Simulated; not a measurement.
# Preparing Rb2LiAlF6 (Fm-3m) as a host crystal, part 2 of 3

Before any defect goes in: Rb2LiAlF6 (Fm-3m) at rest, and how it screens a charge.

Plane-wave PAW DFT, PBEsol; relaxation of the host's cell and atoms; PAW set soft_1 (the session's first sound run).

So far, mean electronic dielectric tensor: step 3 (dielectric tensors of the host) 2.22. The relaxed cell has a = 8.068 Å (conventional setting).

## 4. Primitive cell on a dense mesh

A dense mesh gives the host's converged energy, against which the supercell's sampling is tested.

This step: plane-wave PAW DFT, PBEsol; single point of the host's primitive cell on a dense mesh; PAW set soft_1.

dense/input.yaml

```yaml
crystal:
  lattice:
    - [0.0, 4.0338712344, 4.0338712344]
    - [4.0338712344, 0.0, 4.0338712344]
    - [4.0338712344, 4.0338712344, 0.0]
  atoms:
    - { symbol: Rb, position: [0.75, 0.75, 0.75] }
    - { symbol: Rb, position: [0.25, 0.25, 0.25] }
    - { symbol: Li, position: [0.5, 0.5, 0.5] }
    - { symbol: Al, position: [0.0, 0.0, 0.0] }
    - { symbol: F, position: [0.7720817482, 0.2279182518, 0.2279182518] }
    - { symbol: F, position: [0.2279182518, 0.2279182518, 0.7720817482] }
    - { symbol: F, position: [0.2279182518, 0.7720817482, 0.7720817482] }
    - { symbol: F, position: [0.2279182518, 0.7720817482, 0.2279182518] }
    - { symbol: F, position: [0.7720817482, 0.2279182518, 0.7720817482] }
    - { symbol: F, position: [0.7720817482, 0.7720817482, 0.2279182518] }
basis:
  ecutwfc: 420
  xc_grid: 2
hamiltonian:
  xc: pbesol
  pseudopotentials: { kind: paw, paw: { folder: soft_1 }, xc_functional: pbe }
kpoints:
  mp_grid: { grid: [6, 6, 6] }
scf:
  occupations: { method: fermi_dirac, width: 0.01 }
  max_iter: 80
```

Started as:

```bash
dft run input.yaml --threads 4 --pin off --max-ram 15073MiB --backend cpu --events-out ev --progress --plain --runs-dir out
```

Numbers of over 12 decimals in the logs are rounded to 6 here.

The log of the run:

```text
[...]
Crystal: 10 atoms, lattice volume = 131.279 Å³
Basis set: ecut = 420 eV, 2637 PW (Γ), exchange–correlation on 80×80×80 points (8 copies of the dense FFT grid, shifted against one another)
Bands: 43, of which v1, the nominal top of the filled ones, is band 33 counted from 1 (32 counted from 0)
Symmetry: 48 space group operations
[...]
k-points: 16 of 216
[...]
SCF iter   1: F=—  HF=-11984.577917 eV  |F-HF|=—  |Δ(HF+E_count)|=         —  Δρ=9.90e-2  dr2=1.42e1  ethr=3.10e-3  ⟨swp⟩=7.9  Hψ=3392  notcnv=0  defer=2
[...]
SCF iter   8: F=-11979.378985 eV  HF=-11979.378985 eV  |F-HF|=5.14e-8  |Δ(HF+E_count)|=   1.13e-6  Δρ=5.51e-6  dr2=3.87e-8  ethr=1.99e-10  ⟨swp⟩=2.0  Hψ=1832  notcnv=0
SCF 1 converged in 8 iterations: F = -11979.378985 eV  dr2 = 3.87e-8
[...]
SCF converged after 8 iterations
Free energy (F): -11979.378985 eV
[...]
Internal energy: -11979.378985 eV  (E = F + TS)
E sigma→0 (E₀):  -11979.378985 eV
Fermi energy:    6.203463 eV
[...]
```

Run time: 1.7 s. Hardware: 4 threads of Arm Neoverse V1, shared host; peak memory 0.46 GiB; 5.9 s of CPU time.

## 5. Self-consistent run

This step: plane-wave PAW DFT, PBEsol; single point of the defect-free supercell, a test of its k-points; PAW set soft_1.

System of this step: Rb2LiAlF6 (Fm-3m). Symmetry: Fm-3m, No. 225, cubic system. The conventional cell has a = 8.068 Å, b = 8.068 Å, c = 8.068 Å, α = 90.00°, β = 90.00°, γ = 90.00°. Rb has 12 F at 2.86 Å nearest. Nearest to Li lie 6 F at 2.20 Å. Nearest to Al lie 6 F at 1.84 Å. Nearest to F lie 1 Al at 1.84 Å and 1 Li at 2.20 Å and 4 Rb at 2.86 Å. Farther neighbours and most contacts between anions are not listed.

pristine.sampling/input.yaml

```yaml
crystal:
  lattice:
    - [8.0677424689, 0.0, 0.0]
    - [0.0, 8.0677424689, 0.0]
    - [0.0, 0.0, 8.0677424689]
  atoms:
    - { symbol: Rb, position: [0.25, 0.25, 0.75] }
    - { symbol: Rb, position: [0.25, 0.75, 0.25] }
    - { symbol: Rb, position: [0.75, 0.25, 0.25] }
    - { symbol: Rb, position: [0.75, 0.75, 0.75] }
    - { symbol: Rb, position: [0.25, 0.25, 0.25] }
    - { symbol: Rb, position: [0.25, 0.75, 0.75] }
    - { symbol: Rb, position: [0.75, 0.25, 0.75] }
    - { symbol: Rb, position: [0.75, 0.75, 0.25] }
    - { symbol: Li, position: [0.0, 0.0, 0.5] }
    - { symbol: Li, position: [0.0, 0.5, 0.0] }
    - { symbol: Li, position: [0.5, 0.0, 0.0] }
    - { symbol: Li, position: [0.5, 0.5, 0.5] }
    - { symbol: Al, position: [0.0, 0.0, 0.0] }
    - { symbol: Al, position: [0.0, 0.5, 0.5] }
    - { symbol: Al, position: [0.5, 0.0, 0.5] }
    - { symbol: Al, position: [0.5, 0.5, 0.0] }
    - { symbol: F, position: [0.2279182518, 0.0, 0.0] }
    - { symbol: F, position: [0.2279182518, 0.5, 0.5] }
    - { symbol: F, position: [0.7279182518, 0.0, 0.5] }
    - { symbol: F, position: [0.7279182518, 0.5, 0.0] }
    - { symbol: F, position: [0.0, 0.0, 0.2279182518] }
    - { symbol: F, position: [0.0, 0.5, 0.7279182518] }
    - { symbol: F, position: [0.5, 0.0, 0.7279182518] }
    - { symbol: F, position: [0.5, 0.5, 0.2279182518] }
    - { symbol: F, position: [0.2720817482, 0.0, 0.5] }
    - { symbol: F, position: [0.2720817482, 0.5, 0.0] }
    - { symbol: F, position: [0.7720817482, 0.0, 0.0] }
    - { symbol: F, position: [0.7720817482, 0.5, 0.5] }
    - { symbol: F, position: [0.0, 0.2279182518, 0.0] }
    - { symbol: F, position: [0.0, 0.7279182518, 0.5] }
    - { symbol: F, position: [0.5, 0.2279182518, 0.5] }
    - { symbol: F, position: [0.5, 0.7279182518, 0.0] }
    - { symbol: F, position: [0.0, 0.2720817482, 0.5] }
    - { symbol: F, position: [0.0, 0.7720817482, 0.0] }
    - { symbol: F, position: [0.5, 0.2720817482, 0.0] }
    - { symbol: F, position: [0.5, 0.7720817482, 0.5] }
    - { symbol: F, position: [0.0, 0.0, 0.7720817482] }
    - { symbol: F, position: [0.0, 0.5, 0.2720817482] }
    - { symbol: F, position: [0.5, 0.0, 0.2720817482] }
    - { symbol: F, position: [0.5, 0.5, 0.7720817482] }
basis:
  ecutwfc: 420
  xc_grid: 2
hamiltonian:
  xc: pbesol
  pseudopotentials: { kind: paw, paw: { folder: soft_1 }, xc_functional: pbe }
kpoints:
  mp_grid: { grid: [1, 1, 1], shift: [0.25, 0.25, 0.25] }
scf:
  occupations: { method: fermi_dirac, width: 0.01 }
  max_iter: 80
```

The log of the run:

```text
[...]
Crystal: 40 atoms, lattice volume = 525.117 Å³
Basis set: ecut = 420 eV, 10251 PW (Γ), exchange–correlation on 108×108×108 points (8 copies of the dense FFT grid, shifted against one another)
Bands: 172, of which v1, the nominal top of the filled ones, is band 132 counted from 1 (131 counted from 0)
Symmetry: 48 space group operations
k-points: 1
[...]
SCF iter   1: F=—  HF=-47938.317748 eV  |F-HF|=—  |Δ(HF+E_count)|=         —  Δρ=9.94e-2  dr2=5.74e1  ethr=3.10e-3  ⟨swp⟩=6.0  Hψ=743  notcnv=0  defer=13
[...]
SCF iter   8: F=-47917.516253 eV  HF=-47917.516252 eV  |F-HF|=1.64e-7  |Δ(HF+E_count)|=   2.71e-6  Δρ=7.48e-6  dr2=2.06e-7  ethr=1.99e-10  ⟨swp⟩=2.0  Hψ=413  notcnv=0
SCF 1 converged in 8 iterations: F = -47917.516253 eV  dr2 = 2.06e-7
[...]
SCF converged after 8 iterations
Free energy (F): -47917.516253 eV
[...]
Internal energy: -47917.516253 eV  (E = F + TS)
E sigma→0 (E₀):  -47917.516253 eV
Fermi energy:    6.532074 eV
[...]
```

Run time: 2.8 s. Hardware: 4 threads; peak memory 0.79 GiB; 10 s of CPU time.

Numbers from this step:

```yaml
energy_over_dense_mesh: -7.77e-6 eV/atom
```

## 6. Defect free supercell relaxed from its symmetric sites

This cell, the one that will hold the defects, is built from the relaxed host. Its coarser k-points can move the atoms a little, so it is relaxed from the symmetric sites, as the reference for the test of stability.

This step: plane-wave PAW DFT, PBEsol; relaxation of the defect-free supercell from its symmetric sites; PAW set soft_1.

pristine.symmetric/input.yaml, as its differences from pristine.sampling/input.yaml of step 5:

```diff
@@ -57 +57,12 @@
   max_iter: 80
+output:
+  forces: true
+relax:
+  f_tol: 0.01
+  max_steps: 60
+  escape_saddle: false
+checkpoint:
+  write: "../pristine.symmetric.run"
+  compress: false
+  write_wavefunctions: false
+  write_every: 100000
```

The log of the run:

```text
[...]
Crystal: 40 atoms, lattice volume = 525.117 Å³
Basis set: ecut = 420 eV, 10251 PW (Γ), exchange–correlation on 108×108×108 points (8 copies of the dense FFT grid, shifted against one another)
Bands: 172, of which v1, the nominal top of the filled ones, is band 132 counted from 1 (131 counted from 0)
Symmetry: 48 space group operations
k-points: 1
[...]
SCF iter   1: F=—  HF=-47938.317748 eV  |F-HF|=—  |Δ(HF+E_count)|=         —  Δρ=9.94e-2  dr2=5.74e1  ethr=3.10e-3  ⟨swp⟩=6.0  Hψ=743  notcnv=0  defer=13
[...]
SCF iter   8: F=-47917.516252 eV  HF=-47917.516252 eV  |F-HF|=1.62e-7  |Δ(HF+E_count)|=   2.70e-6  Δρ=7.50e-6  dr2=2.10e-7  ethr=9.47e-10  ⟨swp⟩=4.0  Hψ=511  notcnv=0
SCF 1 converged in 8 iterations: F = -47917.516252 eV  dr2 = 2.10e-7
[...]
relax step   1: F+E_penalty+E_count = -47917.51625250 eV  Δ(F+E_penalty+E_count) = +0.000e0 eV  max|allowed force component| = 3.542e-3 eV/Å  Δτ_max = 0.0000 Å  (8 SCF iters, dr2 threshold 2.50e-6 eV, accepted)
[...]
SCF iter   3: F=-47917.516253 eV  HF=-47917.516252 eV  |F-HF|=3.66e-8  |Δ(HF+E_count)|=   4.16e-8  Δρ=3.72e-6  dr2=7.46e-8  ethr=3.79e-11  ⟨swp⟩=3.0  Hψ=440  notcnv=0
SCF 2 converged in 3 iterations: F = -47917.516253 eV  dr2 = 7.46e-8
relax step   2: F+E_penalty+E_count = -47917.51625253 eV  Δ(F+E_penalty+E_count) = -3.092e-8 eV  max|allowed force component| = 3.542e-3 eV/Å  Δτ_max = 0.0000 Å  (3 SCF iters, accepted)
SCF converged after 3 iterations
Free energy (F): -47917.516253 eV
[...]
Internal energy: -47917.516253 eV  (E = F + TS)
E sigma→0 (E₀):  -47917.516253 eV
Fermi energy:    6.532040 eV
[...]
--- Forces (eV/Å), atoms counted from 1 ---
  atom   1  Rb     0.00354153     0.00354153     0.00354153
  atom   2  Rb     0.00354153     0.00354153     0.00354153
  atom   3  Rb     0.00354153     0.00354153     0.00354153
  atom   4  Rb     0.00354153     0.00354153     0.00354153
  atom   5  Rb    -0.00354153    -0.00354153    -0.00354153
  atom   6  Rb    -0.00354153    -0.00354153    -0.00354153
  atom   7  Rb    -0.00354153    -0.00354153    -0.00354153
  atom   8  Rb    -0.00354153    -0.00354153    -0.00354153
  atom   9  Li     0.00000000    -0.00000000     0.00000000
  atom  10  Li     0.00000000     0.00000000    -0.00000000
  atom  11  Li     0.00000000     0.00000000    -0.00000000
  atom  12  Li     0.00000000     0.00000000    -0.00000000
  atom  13  Al    -0.00000000    -0.00000000     0.00000000
  atom  14  Al     0.00000000     0.00000000    -0.00000000
  atom  15  Al    -0.00000000    -0.00000000    -0.00000000
  atom  16  Al    -0.00000000     0.00000000    -0.00000000
  atom  17  F      0.00031155    -0.00011497    -0.00011497
  atom  18  F      0.00031155    -0.00011497    -0.00011497
  atom  19  F      0.00031155    -0.00011497    -0.00011497
  atom  20  F      0.00031155    -0.00011497    -0.00011497
  atom  21  F     -0.00011497    -0.00011497     0.00031155
  atom  22  F     -0.00011497    -0.00011497     0.00031155
  atom  23  F     -0.00011497    -0.00011497     0.00031155
  atom  24  F     -0.00011497    -0.00011497     0.00031155
  atom  25  F     -0.00031155     0.00011497     0.00011497
  atom  26  F     -0.00031155     0.00011497     0.00011497
  atom  27  F     -0.00031155     0.00011497     0.00011497
  atom  28  F     -0.00031155     0.00011497     0.00011497
  atom  29  F     -0.00011497     0.00031155    -0.00011497
  atom  30  F     -0.00011497     0.00031155    -0.00011497
  atom  31  F     -0.00011497     0.00031155    -0.00011497
  atom  32  F     -0.00011497     0.00031155    -0.00011497
  atom  33  F      0.00011497    -0.00031155     0.00011497
  atom  34  F      0.00011497    -0.00031155     0.00011497
  atom  35  F      0.00011497    -0.00031155     0.00011497
  atom  36  F      0.00011497    -0.00031155     0.00011497
  atom  37  F      0.00011497     0.00011497    -0.00031155
  atom  38  F      0.00011497     0.00011497    -0.00031155
  atom  39  F      0.00011497     0.00011497    -0.00031155
  atom  40  F      0.00011497     0.00011497    -0.00031155
  max |Σ_I F_I| component: 3.12e-18 eV/Å
--- Relaxed structure (2 steps of the walk, 2 accepted, 0 SCFs on fresh bases) ---
  F+E_penalty+E_count = -47917.51625253 eV   max|allowed force component| = 3.542e-3 eV/Å
  atoms:
    - { symbol: Rb, position: [0.25, 0.25, 0.75] }
    - { symbol: Rb, position: [0.25, 0.75, 0.25] }
    - { symbol: Rb, position: [0.75, 0.25, 0.25] }
    - { symbol: Rb, position: [0.75, 0.75, 0.75] }
    - { symbol: Rb, position: [0.25, 0.25, 0.25] }
    - { symbol: Rb, position: [0.25, 0.75, 0.75] }
    - { symbol: Rb, position: [0.75, 0.25, 0.75] }
    - { symbol: Rb, position: [0.75, 0.75, 0.25] }
    - { symbol: Li, position: [0.0, 0.0, 0.5] }
    - { symbol: Li, position: [0.0, 0.5, 0.0] }
    - { symbol: Li, position: [0.5, 0.0, 0.0] }
    - { symbol: Li, position: [0.5, 0.5, 0.5] }
    - { symbol: Al, position: [0.0, 0.0, 0.0] }
    - { symbol: Al, position: [0.0, 0.5, 0.5] }
    - { symbol: Al, position: [0.5, 0.0, 0.5] }
    - { symbol: Al, position: [0.5, 0.5, 0.0] }
    - { symbol: F, position: [0.2279182518, 0.0, 0.0] }
    - { symbol: F, position: [0.2279182518, 0.5, 0.5] }
    - { symbol: F, position: [0.7279182518, 0.0, 0.5] }
    - { symbol: F, position: [0.7279182518, 0.5, 0.0] }
    - { symbol: F, position: [0.0, 0.0, 0.2279182518] }
    - { symbol: F, position: [0.0, 0.5, 0.7279182518] }
    - { symbol: F, position: [0.5, 0.0, 0.7279182518] }
    - { symbol: F, position: [0.5, 0.5, 0.2279182518] }
    - { symbol: F, position: [0.2720817482, 0.0, 0.5] }
    - { symbol: F, position: [0.2720817482, 0.5, 0.0] }
    - { symbol: F, position: [0.7720817482, 0.0, 0.0] }
    - { symbol: F, position: [0.7720817482, 0.5, 0.5] }
    - { symbol: F, position: [0.0, 0.2279182518, 0.0] }
    - { symbol: F, position: [0.0, 0.7279182518, 0.5] }
    - { symbol: F, position: [0.5, 0.2279182518, 0.5] }
    - { symbol: F, position: [0.5, 0.7279182518, 0.0] }
    - { symbol: F, position: [0.0, 0.2720817482, 0.5] }
    - { symbol: F, position: [0.0, 0.7720817482, 0.0] }
    - { symbol: F, position: [0.5, 0.2720817482, 0.0] }
    - { symbol: F, position: [0.5, 0.7720817482, 0.5] }
    - { symbol: F, position: [0.0, 0.0, 0.7720817482] }
    - { symbol: F, position: [0.0, 0.5, 0.2720817482] }
    - { symbol: F, position: [0.5, 0.0, 0.2720817482] }
    - { symbol: F, position: [0.5, 0.5, 0.7720817482] }
```

Wall time 4.3 s (4 threads); peak memory 0.8 GiB.

Hardly anything moved in the relaxation; the energy changed by under 0.2 meV an atom.

(Continued in part 3 of 3.)

[Logs are printed without paths, hosts, clocks, repeated set-up lines and the standing remarks that a program may print on its own settings, such as how far it seeks lower states.]

[Hosts, paths, dates, database ids (printed as entryN), source tags and the programs' standing remarks are cut or masked in the printed files.]

[Runs of the host that timed out are not shown.]

[For some hosts the program warned that the k-mesh of the response run may be too coarse for force constants and the static dielectric constant; such warnings are not always shown.]
